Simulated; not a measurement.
# Direct or indirect: TiSeS sheet (P3m1)

```
CELL_PARAMETERS angstrom
3.42069 0.00000 0.00000
5.13103 2.96240 0.00000
0.00000 0.00000 30.04076
ATOMIC_POSITIONS crystal
Se 0.00000 0.33333 0.36991
Ti 0.00000 0.00000 0.31318
S 0.00000 0.33333 0.26615
```

Method: PBE, independent particles, without spin-orbit coupling, line width 0.1 eV (Gaussian). The band structure gives a fundamental gap of 0.57 eV. The spectrum of vertical transitions near the edge:

| E (eV) | absorbance (%), E ∥ xy |
| --- | --- |
| 0.12 | 0.00 |
| 0.24 | 0.00 |
| 0.36 | 0.00 |
| 0.48 | 0.00 |
| 0.60 | 0.00 |
| 0.72 | 0.02 |
| 0.84 | 1.24 |
| 0.96 | 7.49 |
| 1.08 | 9.02 |
| 1.20 | 6.50 |
| 1.32 | 4.59 |
| 1.44 | 3.67 |
| 1.56 | 3.39 |
| 1.68 | 3.36 |
| 1.80 | 2.00 |
| 1.92 | 0.85 |
| 2.04 | 0.50 |
| 2.16 | 0.36 |

Task: Is the gap direct or indirect, and about where do vertical transitions set in?

Result: Indirect, by the band path, whose least direct gap is 0.94 eV. The curves fit this: they stay near zero above 0.57 eV and rise only from about 0.9 eV, though a forbidden direct transition would look alike. Lines are broadened by 0.1 eV, which spreads the edge, and phonons, which would give weak absorption from the fundamental gap up, are left out.

Cells made by substitution are models, which may or may not match a known phase.

What the underlying runs cost (PBE, TiSeS, 3 atoms, k-mesh 15×15×1, cutoff 420 eV), all on 4 threads of Intel Xeon Platinum 8375C at 2.90GHz (Ice Lake), shared host:

| run | dense mesh | wall time |
| --- | --- | --- |
| cell relaxation | – | 21 s |
| SCF and bands | – | 9.3 s |
| SCF and optical response | 27×27×1 | 56 s |

[Logs are printed without paths, hosts, clocks, repeated set-up lines and the standing remarks that a program may print on its own settings, such as how far it seeks lower states.]
